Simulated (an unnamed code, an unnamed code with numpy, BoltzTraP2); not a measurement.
# TlCl: deformation potentials from strained cells, part 2 of 2

What does a small strain do to the gap and valleys of TlCl? The cell was relaxed beforehand at this level; its volume lies 10.6 % under that of the starting entry.

unnamed code; DFT LDA, scalar-relativistic, plane waves, PAW.

So far. Step 6 (Strained cell: along z, +0.5 %): At this level the gap is 1.56 eV on the k-mesh of the self-consistent run, which can miss the band edges. Step 7 (Strained cell: along z, -0.5 %): The run ends at a pressure of 0.21 GPa.

The database entry behind the starting cell differs from later determinations by our own check (0.1 to 0.3 % short, probably kX units), so it need not match the best structure at ambient conditions.

**8. Strained cell: shear along [111], +0.5 % (continued)**

From the run's Fermi level; bands 1 to 10 are filled. Levels at the listed points:

| k1 | k2 | k3 | band 8 (eV) | band 9 (eV) | band 10 (eV) | band 11 (eV) | band 12 (eV) | band 13 (eV) |
| --- | --- | --- | --- | --- | --- | --- | --- | --- |
| 0 | 0 | 0.5 | -2.291 | -2.278 | -0.7822 | 0.7822 | 5.506 | 5.582 |
| 0 | 0.5 | 0 | -2.291 | -2.278 | -0.7822 | 0.7822 | 5.506 | 5.582 |
| 0.5 | 0 | 0 | -2.291 | -2.278 | -0.7822 | 0.7822 | 5.506 | 5.582 |
| 0.5 | 0.5 | 0.5 | -3.372 | -3.372 | -2.957 | 0.9979 | 1.095 | 1.095 |
| 0 | 0 | 0.5 | -2.291 | -2.278 | -0.7822 | 0.7822 | 5.506 | 5.582 |
| 0 | 0.5 | 0 | -2.291 | -2.278 | -0.7822 | 0.7822 | 5.506 | 5.582 |
| 0.5 | 0 | 0 | -2.291 | -2.278 | -0.7822 | 0.7822 | 5.506 | 5.582 |

The run ends at a pressure of 0.03 GPa.

**9. Strained cell: shear along [111], -0.5 %**

The same strain reversed: the difference of the two runs gives the linear term.

The cell differs from the one that the last finished run ended in (α 89.4 → 90.6°, β 89.4 → 90.6°, γ 89.4 → 90.6°).

input.yaml reads:

```yaml
crystal:
  lattice:
    - [3.6939814359, -0.0184699072, -0.0184699072]
    - [-0.0184699072, 3.6939814359, -0.0184699072]
    - [-0.0184699072, -0.0184699072, 3.6939814359]
  atoms:
    - { symbol: Tl, position: [0.0, 0.0, 0.0] }
    - { symbol: Cl, position: [0.5, 0.5, 0.5] }
kpoints:
  mp_grid: { grid: [6, 6, 6] }
hamiltonian:
  xc: lda
scf:
  occupations: { method: gaussian, width: 0.01 }
  n_extra_bands: 8
output:
  forces: true
  stress: true
  eigenvalues: true
  eigenstates:
    kpoints:
      - [0.0, 0.0, 0.5]
      - [0.0, 0.5, 0.0]
      - [0.5, 0.0, 0.0]
      - [0.5, 0.5, 0.5]
      - [0.0, 0.0, 0.5]
      - [0.0, 0.5, 0.0]
      - [0.5, 0.0, 0.0]
  write_potential: true
  volumetric_format: npy
```

Command:

```sh
dft run input.yaml --threads 2 --pin off --max-ram 5120MiB --backend cpu --events-out ev --progress --plain --runs-dir out
```

Numbers of over 12 decimals in the logs are rounded to 6 here.

What it wrote:

```text
[...]
Crystal: 2 atoms, lattice volume = 50.402 Å³
Basis set: ecut = 420 eV, 1003 PW (Γ)
Bands: 18, of which v1, the nominal top of the filled ones, is band 10 counted from 1 (9 counted from 0)
Symmetry: 12 space group operations
[...]
k-points: 32 of 216
[...]
k-point 0: bands = [... 6 lower, 1.5290, 4.4045, 4.4745, 4.4745, 13.8070, 13.8070, 14.5545, 14.5545, ... 4 higher]
  k-point 1: bands = [... 6 lower, 1.1427, 4.5665, 4.6064, 4.7857, 12.0993, 13.9439, 14.1311, 14.1591, ... 4 higher]
  k-point 2: bands = [... 6 lower, 0.4906, 4.8642, 4.8874, 5.6392, 9.6271, 13.2533, 13.2906, 14.3209, ... 4 higher]
  k-point 31: bands = [... 6 lower, 3.9226, 3.9248, 3.9248, 4.3632, 8.3455, 8.3455, 8.4461, 19.6907, ... 4 higher]
[key lines of the parts left out:]
SCF converged after 6 iterations
Free energy (F): -12192.452731 eV
Fermi energy:    7.316128 eV
P = ⅓ Tr σ = 0.0319 GPa (0.319 kbar)
```

Run time: 1.4 s. Hardware: 2 threads of Arm Neoverse V1, shared host; peak memory 0.29 GiB; 2.6 s of CPU time.

From the run's Fermi level; bands 1 to 10 are filled. Levels at the listed points:

| k1 | k2 | k3 | band 8 (eV) | band 9 (eV) | band 10 (eV) | band 11 (eV) | band 12 (eV) | band 13 (eV) |
| --- | --- | --- | --- | --- | --- | --- | --- | --- |
| 0 | 0 | 0.5 | -2.292 | -2.278 | -0.7821 | 0.7821 | 5.511 | 5.576 |
| 0 | 0.5 | 0 | -2.292 | -2.278 | -0.7821 | 0.7821 | 5.511 | 5.576 |
| 0.5 | 0 | 0 | -2.292 | -2.278 | -0.7821 | 0.7821 | 5.511 | 5.576 |
| 0.5 | 0.5 | 0.5 | -3.391 | -3.391 | -2.953 | 1.029 | 1.029 | 1.13 |
| 0 | 0 | 0.5 | -2.292 | -2.278 | -0.7821 | 0.7821 | 5.511 | 5.576 |
| 0 | 0.5 | 0 | -2.292 | -2.278 | -0.7821 | 0.7821 | 5.511 | 5.576 |
| 0.5 | 0 | 0 | -2.292 | -2.278 | -0.7821 | 0.7821 | 5.511 | 5.576 |

The run ends at a pressure of 0.03 GPa.

**10. Deformation potentials**

Levels of different cells share no zero. Differences between bands need none; single edges are taken against the potential at the nuclei.

This step: DFT LDA, scalar-relativistic, plane waves, PAW (unnamed code with numpy post-processing).

Numbers from this step:

```
bulk modulus                            : 37.8 GPa
conduction volume potential             : -0.888 eV, from the electrostatic potential at the nuclei
valence volume potential                : -3.776 eV, from the electrostatic potential at the nuclei
C11                                     : 55.2 GPa
C12                                     : 29 GPa
C44                                     : 14.7 GPa
Ξu of the X valleys                     : 6.923 eV, Herring-Vogt Xi_u of that conduction valley
volume deformation potential of the gap : 2.887 eV, dE_gap/dlnV
pressure coefficient of the gap         : -76.4 meV/GPa
```

Central differences at +-0.005; hydro per unit volume strain; trig: xy = yz = xz; mean over a degenerate set; potential at the nuclei: smooth potential under a Gaussian of 0.2 Å, mean over atoms; neither reference gives absolute potentials. Deformation, by row:

| strain | band | point | kx (Å⁻¹) | ky (Å⁻¹) | kz (Å⁻¹) | dE/d(strain), from the electrostatic potential at the nuclei (eV) | the same from the deepest semicore band (eV) | lowest branch less the mean (eV) | highest branch less the mean (eV) |
| --- | --- | --- | --- | --- | --- | --- | --- | --- | --- |
| hydro | conduction | X | 0 | 0 | -0.85 | -0.888 | - | - | - |
| hydro | conduction | R | -0.85 | -0.85 | -0.85 | 1.12 | - | 0 | 0 |
| hydro | valence | X | 0 | 0 | -0.85 | -3.776 | - | - | - |
| zz | conduction | X | 0 | 0 | -0.85 | 3.729 | - | - | - |
| zz | conduction | X | 0 | -0.85 | 0 | -3.195 | - | - | - |
| zz | conduction | R | -0.85 | -0.85 | -0.85 | 1.12 | - | -2.321 | 4.642 |
| zz | valence | X | 0 | 0 | -0.85 | -2.549 | - | - | - |
| zz | valence | X | 0 | -0.85 | 0 | -4.384 | - | - | - |
| trig | conduction | X | 0 | 0 | -0.85 | 0.001 | - | - | - |
| trig | conduction | R | -0.85 | -0.85 | -0.85 | -0.002 | - | -13.2 | 6.602 |
| trig | valence | X | 0 | 0 | -0.85 | -0.016 | - | - | - |

One per cent more volume, by uniform scaling, moves the gap of 1.57 eV by +29 meV.

**11. What came out**

```yaml
bulk_modulus: 37.8 GPa
conduction_volume_potential: -0.888 eV, from the electrostatic potential at the nuclei
valence_volume_potential: -3.776 eV, from the electrostatic potential at the nuclei
c11: 55.2 GPa
c12: 29 GPa
c44: 14.7 GPa
u_of_the_x_valleys: 6.923 eV, Herring-Vogt Xi_u of that conduction valley
volume_deformation_potential_of_the_gap: 2.887 eV, dE_gap/dlnV
pressure_coefficient_of_the_gap: -76.4 meV/GPa
```

What this shows: The gap changes by 2.89 eV per unit of uniform volume strain, and by -76 meV per GPa of hydrostatic pressure. Uniform shrinking of the cell narrows the gap. A stretch along a cube axis splits the equivalent conduction valleys, which repopulates them and changes the conductivity mass. Differences between bands need no reference. Shifts of a single edge depend on the reference, and the one used here is not absolute. Spin–orbit coupling is left out, which can shift and split bands of the heavier elements.

[Launcher and loader lines and one remark on files are left out of these logs.]

[Logs are printed without paths, hosts, clocks, repeated set-up lines and the standing remarks that a program may print on its own settings, such as how far it seeks lower states.]

[Hosts, paths, dates, database ids (printed as entryN), source tags and the programs' standing remarks are cut or masked in the printed files.]
